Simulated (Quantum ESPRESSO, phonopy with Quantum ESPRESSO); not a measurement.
## CaSe (Fm-3m): a volume series of phonon spectra

Aim: how the vibrations of CaSe shift with volume, and the expansion that follows.

Measurements to reproduce:
- heat capacity C_P per formula unit 48.1 J/mol/K near room temperature (given in “High-Throughput Prediction of Finite-Temperature Properties using the Quasi-Harmonic Approximation”, 2016, arXiv:1603.06924)

Method: DFT LDA, scalar-relativistic, plane waves, PseudoDojo norm-conserving pseudopotentials, in Quantum ESPRESSO 7.5.

Most raw output is cut from this account.

The database entry behind the starting cell differs from later determinations by our own check (0.1 to 0.3 % short, probably kX units), so it need not match the best structure at ambient conditions.

## (1) Set-up

It takes space group Fm-3m (No. 225, cubic). The conventional cell has a = 5.912 Å, b = 5.912 Å, c = 5.912 Å, α = 90.00°, β = 90.00°, γ = 90.00°. Nearest to Ca lie 6 Se at 2.96 Å. Se has 6 Ca at 2.96 Å nearest. Farther neighbours and most contacts between anions are not listed.

Coordinates:

```cif
data_structure
_symmetry_space_group_name_H-M 'P 1'
_symmetry_Int_Tables_number 1
_cell_length_a 4.1804
_cell_length_b 4.1804
_cell_length_c 4.1804
_cell_angle_alpha 60.000
_cell_angle_beta 60.000
_cell_angle_gamma 60.000
_cell_volume 51.66
loop_
_atom_site_label
_atom_site_type_symbol
_atom_site_fract_x
_atom_site_fract_y
_atom_site_fract_z
_atom_site_occupancy
Ca1 Ca 0.00000 0.00000 0.00000 1
Se2 Se 0.50000 0.50000 0.50000 1
```

## (2) Probe on a coarse mesh

A cheap single point shows whether the cell is a metal or an insulator and how far it is from rest; that sets the k-mesh and the occupations of what follows.

The input, probe.in:

```
 &control
    calculation='scf',
    prefix='x',
    outdir='./tmp',
    pseudo_dir='./pseudo',
    tprnfor=.true.,
    tstress=.true.,
    verbosity='high',
 /
 &system
    ibrav=0,
    nat=2,
    ntyp=2,
    ecutwfc=86.0,
    occupations='smearing',
    smearing='gaussian',
    degauss=0.01,
 /
 &electrons
    conv_thr=1.0d-07,
    mixing_beta=0.7,
    electron_maxstep=100,
 /
ATOMIC_SPECIES
 Ca     40.0780  Ca.upf
 Se     78.9710  Se.upf
CELL_PARAMETERS angstrom
     0.000000000    2.956000000    2.956000000
     2.956000000    0.000000000    2.956000000
     2.956000000    2.956000000    0.000000000
ATOMIC_POSITIONS crystal
 Ca     0.000000000   0.000000000   0.000000000
 Se     0.500000000   0.500000000   0.500000000
K_POINTS automatic
 6 6 6 0 0 0
```

Launch:

```sh
$ OMP_NUM_THREADS=1 mpirun -n 4 pw.x -nk 4 -in probe.in > probe.out
```

The job ended after 4 s (4 MPI ranks of Intel Xeon 6975P-C (Granite Rapids), shared host; 15 s of CPU time).

This step gave:

```
volume per atom   : 25.83 Å³
pressure          : -3.191 GPa
gap on the k-mesh : 1.875 eV
```

The start is under -3.2 GPa at this level and looks like an insulator or semiconductor on this mesh.

## (3) Relaxation

Phonons are second derivatives about a minimum, so cell and atoms are relaxed first, inside the symmetry of the start.

The input, relax.in:

```
 &control
    calculation='vc-relax',
    prefix='x',
    outdir='./tmp',
    pseudo_dir='./pseudo',
    tprnfor=.true.,
    tstress=.true.,
    forc_conv_thr=2.0d-05,
    etot_conv_thr=1.0d-07,
    nstep=40,
 /
 &system
    ibrav=0,
    nat=2,
    ntyp=2,
    ecutwfc=86.0,
    occupations='fixed',
    nbnd=15,
 /
 &electrons
    conv_thr=1.0d-11,
    mixing_beta=0.7,
    electron_maxstep=100,
 /
 &ions
 /
 &cell
    press_conv_thr=0.1,
 /
ATOMIC_SPECIES
 Ca     40.0780  Ca.upf
 Se     78.9710  Se.upf
CELL_PARAMETERS angstrom
     0.000000000    2.956000000    2.956000000
     2.956000000    0.000000000    2.956000000
     2.956000000    2.956000000    0.000000000
ATOMIC_POSITIONS crystal
 Ca     0.000000000   0.000000000   0.000000000
 Se     0.500000000   0.500000000   0.500000000
K_POINTS automatic
 8 8 8 0 0 0
```

Launch:

```sh
$ OMP_NUM_THREADS=1 mpirun -n 4 pw.x -nk 4 -in relax.in > relax.out
```

Run time: 40 s. Hardware: 4 MPI ranks.

The steps of the relaxation:

```tsv
step	energy less that of the first step (eV)	largest force (eV/Å)	volume (Å³)
1	0.0000	0.0000	51.66
2	-0.0144	0.0000	50.83
3	-0.0284	0.0000	49.61
4	-0.0326	0.0000	48.43
5	-0.0327	0.0000	48.52
6	-0.0327	0.0000	48.52
7	-0.0326	0.0000	48.52
```

```tsv
conventional cell, symmetrised	before	after	change
a (Å)	5.912	5.790	-2.1 %
b (Å)	5.912	5.790	-2.1 %
c (Å)	5.912	5.790	-2.1 %
volume (Å³/atom)	25.83	24.26	-6.1 %
```

The relaxed structure:

```xyz
2
Lattice="0.0000 2.8949 2.8949 2.8949 0.0000 2.8949 2.8949 2.8949 0.0000" Properties=species:S:1:pos:R:3 pbc="T T T"
Ca    0.0000    0.0000    0.0000
Se    2.8949    2.8949    2.8949
```

This step gave:

```yaml
volume_per_atom: 24.26 Å³
pressure: -0.004 GPa
gap_on_the_k_mesh: 1.713 eV
```

After the last step pw.x solved the final cell once more on a basis chosen for it, which moves the energy without moving the atoms.

## (4) Self-consistent run

A tight ground state at this cell gives the energy of this member; its pressure is the stress at this cutoff, which can carry an offset from the finite basis.

The input, scf.in:

```
 &control
    calculation='scf',
    prefix='x',
    outdir='./tmp',
    pseudo_dir='./pseudo',
    tprnfor=.true.,
    tstress=.true.,
 /
 &system
    ibrav=0,
    nat=2,
    ntyp=2,
    ecutwfc=86.0,
    occupations='fixed',
    nbnd=15,
 /
 &electrons
    conv_thr=1.0d-12,
    mixing_beta=0.7,
    electron_maxstep=100,
 /
ATOMIC_SPECIES
 Ca     40.0780  Ca.upf
 Se     78.9710  Se.upf
CELL_PARAMETERS angstrom
     0.000000000    2.894869606    2.894869606
     2.894869606    0.000000000    2.894869606
     2.894869606    2.894869606    0.000000000
ATOMIC_POSITIONS crystal
 Ca     0.000000000   0.000000000   0.000000000
 Se     0.500000000   0.500000000   0.500000000
K_POINTS automatic
 8 8 8 0 0 0
```

Launch:

```sh
$ OMP_NUM_THREADS=1 mpirun -n 4 pw.x -nk 4 -in scf.in > scf.out
```

It took 7.4 s on 4 MPI ranks.

On a basis chosen for the relaxed cell the pressure is -0.004 GPa, small enough for phonons.

## (5) Zone-centre response

In a polar crystal the Born charges and ε∞ give the long-range dipole term that a finite supercell misses. They are those of this k-mesh and were not tested on a denser one; where the gap is small they converge slowly, and the LO modes with them.

The input, ph.in:

```
phonons
 &inputph
    prefix='x',
    outdir='./tmp',
    fildyn='x.dyn',
    tr2_ph=1.0d-18,
    epsil=.true.,
 /
0.000000000 0.000000000 0.000000000
```

scf.in is that of step 4.

Launch:

```sh
$ OMP_NUM_THREADS=1 mpirun -n 4 ph.x -nk 4 -in ph.in > ph.out
```

Elapsed: 2.4 min, on 4 MPI ranks.

Numbers from this step:

| Quantity | Value |
| --- | --- |
| Γ frequencies | 2.73, 2.73, 2.73, 191.6, 191.6, 191.6 cm⁻¹ (negative: imaginary) |
| Γ symmetry | T_1u G_15 G_4- I, T_1u G_15 G_4- I, T_1u G_15 G_4- I, T_1u G_15 G_4- I, T_1u G_15 G_4- I, T_1u G_15 G_4- I |

ε∞:

```
6.06 0.00 0.00
0.00 6.06 0.00
0.00 0.00 6.06
```

Born charge (rows field, columns displacement), before the sum rule (e), principal values of the symmetric part by kind of site:

```tsv
atom	atoms with these values	low	middle	high	mean
Ca1	1	2.35	2.35	2.35	2.35
Se2	1	-2.36	-2.36	-2.36	-2.36
```

In full for Se2:

```
-2.36  0.00  0.00
 0.00 -2.36  0.00
 0.00  0.00 -2.36
```

The Born charges sum to zero within 0.0068 e; the rest is removed before use. Acoustic frequencies in this log differ from zero by the error of the sum rule, which ph.x does not impose.

## (6) A displaced supercell

One atom (for the harmonic constants) or a pair of atoms (for the cubic ones) is moved by a few hundredths of an ångström; the forces on all atoms give a column of force constants. The threshold is tight because the forces are small.

System of this step: CaSe. Symmetry: Imm2, No. 44, orthorhombic system. Conventional cell: a = 8.188 Å, b = 11.579 Å, c = 8.188 Å, α = 90.00°, β = 90.00°, γ = 90.00°. Nearest to Ca lie 6 Se at 2.88 to 2.91 Å. Nearest to Ca lie 6 Se at 2.89 Å. Ca has 6 Se at 2.89 Å nearest. Nearest to Se lie 6 Ca at 2.89 Å. Farther neighbours and most contacts between anions are not listed.

The input, disp-00001.in:

```
 &control
    calculation='scf',
    prefix='x',
    outdir='./tmp',
    pseudo_dir='./pseudo',
    tprnfor=.true.,
    disk_io='none',
 /
 &system
    ibrav=0,
    nat=16,
    ntyp=2,
    ecutwfc=86.0,
    occupations='fixed',
    nbnd=106,
 /
 &electrons
    conv_thr=1.0d-11,
    mixing_beta=0.7,
    electron_maxstep=100,
 /
ATOMIC_SPECIES
 Ca     40.0780  Ca.upf
 Se     78.9710  Se.upf
CELL_PARAMETERS angstrom
     0.000000000    5.789739212    5.789739212
     5.789739212    0.000000000    5.789739212
     5.789739212    5.789739212    0.000000000
ATOMIC_POSITIONS crystal
 Ca     0.002442620   0.000000000   0.000000000
 Ca     0.500000000   0.000000000   0.000000000
 Ca     0.000000000   0.500000000   0.000000000
 Ca     0.500000000   0.500000000   0.000000000
 Ca     0.000000000   0.000000000   0.500000000
 Ca     0.500000000   0.000000000   0.500000000
 Ca     0.000000000   0.500000000   0.500000000
 Ca     0.500000000   0.500000000   0.500000000
 Se     0.250000000   0.250000000   0.250000000
 Se     0.750000000   0.250000000   0.250000000
 Se     0.250000000   0.750000000   0.250000000
 Se     0.750000000   0.750000000   0.250000000
 Se     0.250000000   0.250000000   0.750000000
 Se     0.750000000   0.250000000   0.750000000
 Se     0.250000000   0.750000000   0.750000000
 Se     0.750000000   0.750000000   0.750000000
K_POINTS automatic
 3 3 3 0 0 0
```

Launch:

```sh
$ OMP_NUM_THREADS=1 mpirun -n 2 pw.x -nk 2 -in disp-00001.in > disp-00001.out
```

Run time: 7.7 min. Hardware: 2 MPI ranks; 15 min of CPU time.

Numbers from this step:

```yaml
gap_on_the_k_mesh: 1.711 eV
```

Force by atom:

```tsv
atom	x (eV/Å)	y (eV/Å)	z (eV/Å)	size
Ca1	0.000	-0.074	-0.074	0.105
Ca2	0.000	0.018	0.018	0.025
Ca3	0.015	0.000	0.003	0.015
Ca4	-0.015	0.003	0.000	0.015
Ca5	0.015	0.003	0.000	0.015
Ca6	-0.015	0.000	0.003	0.015
Ca7	0.000	-0.011	-0.011	0.016
Ca8	0.000	0.011	0.011	0.015
Se9	0.000	0.000	0.000	0.000
Se10	0.000	0.002	0.002	0.003
Se11	0.000	0.022	0.002	0.022
Se12	0.000	0.002	0.021	0.021
Se13	0.000	0.002	0.022	0.022
Se14	0.000	0.021	0.002	0.021
Se15	0.000	0.002	0.002	0.003
Se16	0.000	0.000	0.000	0.000
```

At this level the gap is 1.71 eV on the k-mesh of the self-consistent run, which can miss the band edges.

## (7) A displaced supercell

disp-00002.in, as its differences from disp-00001.in of step 6:

```diff
@@ -29,3 +29,3 @@
 ATOMIC_POSITIONS crystal
- Ca     0.002442620   0.000000000   0.000000000
+ Ca     0.000000000   0.000000000   0.000000000
  Ca     0.500000000   0.000000000   0.000000000
@@ -37,3 +37,3 @@
  Ca     0.500000000   0.500000000   0.500000000
- Se     0.250000000   0.250000000   0.250000000
+ Se     0.252442620   0.250000000   0.250000000
  Se     0.750000000   0.250000000   0.250000000
```

Launch:

```sh
$ OMP_NUM_THREADS=1 mpirun -n 2 pw.x -nk 2 -in disp-00002.in > disp-00002.out
```

The job ended after 8 min (2 MPI ranks).

## (8) Lattice dynamics at this volume, V/V0 1

This step: DFT LDA, scalar-relativistic, plane waves, PseudoDojo norm-conserving pseudopotentials (phonopy with Quantum ESPRESSO 4.10.0 / 7.5).

The job ended after 8 min (4 threads; 31 min of CPU time).

Numbers from this step:

```
point group                              : m-3m
highest frequency                        : 267.4 cm⁻¹
Debye temperature from the second moment : 308 K
lowest frequency on the path             : 0 cm⁻¹
zero-point energy                        : 0.05852 eV/cell
Γ frequencies                            : 0, 0, 0, 191.1, 191.1, 191.1 cm⁻¹ (negative: imaginary)
```

Phonopy, LO-TO term from ph.x's tensors. Phonon branches along the path, in cm⁻¹:

```tsv
point	branch 1	branch 2	branch 3	branch 4	branch 5	branch 6
Γ	0	0	0	191	191	267
halfway	69	69	139	200	200	223
X	83	83	123	198	198	210
halfway	88	98	121	194	201	210
U	99	116	126	184	209	212
jump to K	99	116	126	184	209	212
halfway	79	108	132	162	205	250
Γ	0	0	0	191	191	267
halfway	83	83	114	181	181	265
L	127	127	162	163	163	262
halfway	115	116	144	174	192	238
W	108	108	132	184	209	209
halfway	92	107	119	192	202	211
X	83	83	123	198	198	210
```

Harmonic. Thermo, by row:

```tsv
T (K)	F_vib (meV/atom)	S (J/mol-atom/K)	C_V (J/mol-atom/K)
0	29.26	0	0
50	28.87	2.898	7.117
100	25.28	11.11	16.48
150	17.51	18.66	20.46
200	6.19	24.82	22.24
250	-8.03	29.89	23.16
300	-24.66	34.16	23.68
350	-43.34	37.84	24
400	-63.8	41.06	24.22
450	-85.83	43.92	24.36
500	-109.3	46.49	24.47
550	-134	48.83	24.55
600	-159.8	50.97	24.61
650	-186.8	52.94	24.66
700	-214.7	54.77	24.7
750	-243.5	56.48	24.73
800	-273.2	58.07	24.75
850	-303.7	59.57	24.77
900	-334.9	60.99	24.79
950	-366.9	62.33	24.81
1000	-399.5	63.6	24.82
```

The modes has structure finer than the step of the table below, so its rows give means over 10 cm⁻¹, whole bins alone (the curve runs from -10 to 285 cm⁻¹). Peaks (cm⁻¹: height): Ca 112.6: 0.0104, 199.9: 0.0425, 229.6: 0.0183, 238.9: 0.0195, 248.2: 0.0189; Se 121.9: 0.0519, 144.2: 0.0367, 198.0: 0.0151.

Phonopy on the run's constants, 17x17x17 mesh, Gaussian sigma 2.1 cm⁻¹. Modes against wavenumber; means over each step; values in 1/cm⁻¹/cell:

```tsv
wavenumber (cm⁻¹)	Ca	Se
0	1.9e-5	4.1e-5
10	1.4e-6	5.3e-6
20	1.9e-4	3.8e-4
30	2.8e-4	5.8e-4
40	6.7e-4	0.00141
50	0.00103	0.00226
60	0.00163	0.00375
70	0.00269	0.00660
80	0.00529	0.0138
90	0.00861	0.0239
100	0.00946	0.0292
110	0.00952	0.0353
120	0.00757	0.0458
130	0.00393	0.0269
140	0.00515	0.0293
150	0.00350	0.0197
160	0.0112	0.00375
170	0.0246	0.00705
180	0.0309	0.00964
190	0.0332	0.0117
200	0.0389	0.0136
210	0.0264	0.00678
220	0.0162	0.00177
230	0.0152	0.00109
240	0.0151	0.00126
250	0.0151	0.00177
260	0.0125	0.00224
270	0.00123	4.2e-4
280	0	0
```

No LO-TO term. Modes at Γ, with each element's share of the kinetic energy:

```tsv
mode	frequency (cm⁻¹)	symmetry	Ca %	Se %
1	0.0	T1u	34	66
2	0.0	T1u	34	66
3	0.0	T1u	34	66
4	191.1	T1u	66	34
5	191.1	T1u	66	34
6	191.1	T1u	66	34
```

Displacements in mode 4 (191.1 cm⁻¹), the largest set to 1:
```
Ca1  0.00  0.84  1.00
Se2  0.00 -0.43 -0.51
```

No mode is imaginary beyond numerical noise along the path.

The time given is that of the 2 pw.x runs on displaced cells behind this step.

## (9) Ground state at this cell, V/V0 1.015

This step: DFT LDA, scalar-relativistic, plane waves, PseudoDojo norm-conserving pseudopotentials (Quantum ESPRESSO 7.5).

System of this step: CaSe. It takes space group Fm-3m (No. 225, cubic). Conventional cell: a = 5.819 Å, b = 5.819 Å, c = 5.819 Å, α = 90.00°, β = 90.00°, γ = 90.00°. Nearest to Ca lie 6 Se at 2.91 Å. Se has 6 Ca at 2.91 Å nearest. Farther neighbours and most contacts between anions are not listed.

scf.in: that of step 5 with these lines changed.

```diff
@@ -25,5 +25,5 @@
 CELL_PARAMETERS angstrom
-     0.000000000    2.894869606    2.894869606
-     2.894869606    0.000000000    2.894869606
-     2.894869606    2.894869606    0.000000000
+     0.000000000    2.909272179    2.909272179
+     2.909272179    0.000000000    2.909272179
+     2.909272179    2.909272179    0.000000000
 ATOMIC_POSITIONS crystal
```

Launch:

```sh
$ OMP_NUM_THREADS=1 mpirun -n 4 pw.x -nk 4 -in scf.in > scf.out
```

It took 7.8 s on 4 MPI ranks; 30 s of CPU time.

At this level the gap is 1.75 eV on the k-mesh of the self-consistent run, which can miss the band edges.

## (10) Zone-centre response

ph.in is that of step 5.

scf.in is that of step 9.

Launch:

```sh
$ OMP_NUM_THREADS=1 mpirun -n 4 ph.x -nk 4 -in ph.in > ph.out
```

Wall time 2.4 min (4 MPI ranks); 9.7 min of CPU time.

The Born charges sum to zero within 0.0065 e; the rest is removed before use. Acoustic frequencies in this log differ from zero by the error of the sum rule, which ph.x does not impose.

## (11) A displaced supercell

System of this step: CaSe. Symmetry: Imm2, No. 44, orthorhombic system. The conventional cell has a = 8.229 Å, b = 11.637 Å, c = 8.229 Å, α = 90.00°, β = 90.00°, γ = 90.00°. Nearest to Ca lie 6 Se at 2.90 to 2.92 Å. Ca has 6 Se at 2.91 Å nearest. Nearest to Ca lie 6 Se at 2.91 Å. Se has 6 Ca at 2.91 Å nearest. Farther neighbours and most contacts between anions are not listed.

disp-00001.in: that of step 6 with these lines changed.

```diff
@@ -25,7 +25,7 @@
 CELL_PARAMETERS angstrom
-     0.000000000    5.789739212    5.789739212
-     5.789739212    0.000000000    5.789739212
-     5.789739212    5.789739212    0.000000000
+     0.000000000    5.818544359    5.818544359
+     5.818544359    0.000000000    5.818544359
+     5.818544359    5.818544359    0.000000000
 ATOMIC_POSITIONS crystal
- Ca     0.002442620   0.000000000   0.000000000
+ Ca     0.002430528   0.000000000   0.000000000
  Ca     0.500000000   0.000000000   0.000000000
```

Launch:

```sh
$ OMP_NUM_THREADS=1 mpirun -n 2 pw.x -nk 2 -in disp-00001.in > disp-00001.out
```

It took 7.8 min on 2 MPI ranks.

## (12) Phonons, V/V0 1.015

This step: DFT LDA, scalar-relativistic, plane waves, PseudoDojo norm-conserving pseudopotentials (phonopy with Quantum ESPRESSO 4.10.0 / 7.5).

Run time: 7.8 min. Hardware: 4 threads; 31 min of CPU time.

Phonopy, LO-TO term from ph.x's tensors. The phonon branches at the labelled points (cm⁻¹):

```tsv
point	branch 1	branch 2	branch 3	branch 4	branch 5	branch 6
Γ	0	0	0	185	185	263
halfway	69	69	135	194	194	219
X	84	84	123	191	191	203
halfway	87	97	121	188	195	204
U	97	116	124	178	204	205
jump to K	97	116	124	178	204	205
halfway	79	104	129	157	199	246
Γ	0	0	0	185	185	263
halfway	81	81	112	175	175	261
L	124	124	158	158	159	258
halfway	113	114	142	168	186	233
W	108	108	129	179	202	202
halfway	92	106	119	186	196	204
X	84	84	123	191	191	203
```

No mode is imaginary beyond numerical noise along the path. The highest zone-centre mode (no LO–TO term) moved by -3.1 % for a volume change of +1.5 %.

The time given is that of the 2 pw.x runs on displaced cells behind this step.

## (13) Self-consistent run, V/V0 0.985

This step: DFT LDA, scalar-relativistic, plane waves, PseudoDojo norm-conserving pseudopotentials (Quantum ESPRESSO 7.5).

System of this step: CaSe. Symmetry: Fm-3m, No. 225, cubic system. The conventional cell has a = 5.761 Å, b = 5.761 Å, c = 5.761 Å, α = 90.00°, β = 90.00°, γ = 90.00°. Nearest to Ca lie 6 Se at 2.88 Å. Se has 6 Ca at 2.88 Å nearest. Farther neighbours and most contacts between anions are not listed.

scf.in: that of step 10 with these lines changed.

```diff
@@ -25,5 +25,5 @@
 CELL_PARAMETERS angstrom
-     0.000000000    2.909272179    2.909272179
-     2.909272179    0.000000000    2.909272179
-     2.909272179    2.909272179    0.000000000
+     0.000000000    2.880322277    2.880322277
+     2.880322277    0.000000000    2.880322277
+     2.880322277    2.880322277    0.000000000
 ATOMIC_POSITIONS crystal
```

Launch:

```sh
$ OMP_NUM_THREADS=1 mpirun -n 4 pw.x -nk 4 -in scf.in > scf.out
```

Run time: 7.4 s. Hardware: 4 MPI ranks.

The run ends at a pressure of 0.89 GPa.

## (14) Zone-centre response

ph.in is that of step 10.

scf.in is that of step 13.

Launch:

```sh
$ OMP_NUM_THREADS=1 mpirun -n 4 ph.x -nk 4 -in ph.in > ph.out
```

Wall time 2.4 min (4 MPI ranks).

The Born charges sum to zero within 0.0072 e; the rest is removed before use. Acoustic frequencies in this log differ from zero by the error of the sum rule, which ph.x does not impose.

## (15) Forces on a displaced cell

System of this step: CaSe. The structure is orthorhombic, space group Imm2 (No. 44). Conventional cell: a = 8.147 Å, b = 11.521 Å, c = 8.147 Å, α = 90.00°, β = 90.00°, γ = 90.00°. Ca has 6 Se at 2.87 to 2.89 Å nearest. Ca has 6 Se at 2.88 Å nearest. Nearest to Ca lie 6 Se at 2.88 Å. Nearest to Se lie 6 Ca at 2.88 Å. Farther neighbours and most contacts between anions are not listed.

disp-00001.in: that of step 11 with these lines changed.

```diff
@@ -25,7 +25,7 @@
 CELL_PARAMETERS angstrom
-     0.000000000    5.818544359    5.818544359
-     5.818544359    0.000000000    5.818544359
-     5.818544359    5.818544359    0.000000000
+     0.000000000    5.760644554    5.760644554
+     5.760644554    0.000000000    5.760644554
+     5.760644554    5.760644554    0.000000000
 ATOMIC_POSITIONS crystal
- Ca     0.002430528   0.000000000   0.000000000
+ Ca     0.002454957   0.000000000   0.000000000
  Ca     0.500000000   0.000000000   0.000000000
```

Launch:

```sh
$ OMP_NUM_THREADS=1 mpirun -n 2 pw.x -nk 2 -in disp-00001.in > disp-00001.out
```

Wall time 7.7 min (2 MPI ranks); 15 min of CPU time.

## (16) Lattice dynamics at this volume, V/V0 0.985

This step: DFT LDA, scalar-relativistic, plane waves, PseudoDojo norm-conserving pseudopotentials (phonopy with Quantum ESPRESSO 4.10.0 / 7.5).

Run time: 7.7 min. Hardware: 4 threads.

No mode is imaginary beyond numerical noise along the path. The highest zone-centre mode (no LO–TO term) moved by +3.1 % for a volume change of -1.5 %.

The time given is that of the 2 pw.x runs on displaced cells behind this step.

[end of part 1 of 2]

[Logs are printed without paths, hosts, clocks, repeated set-up lines and the standing remarks that a program may print on its own settings, such as how far it seeks lower states.]

[Hosts, paths, dates, database ids (printed as entryN), source tags and the programs' standing remarks are cut or masked in the printed files.]

[A step with changed settings may run another functional than the one named; its input shows which.]

[Of the runs on displaced cells, only some may be shown.]
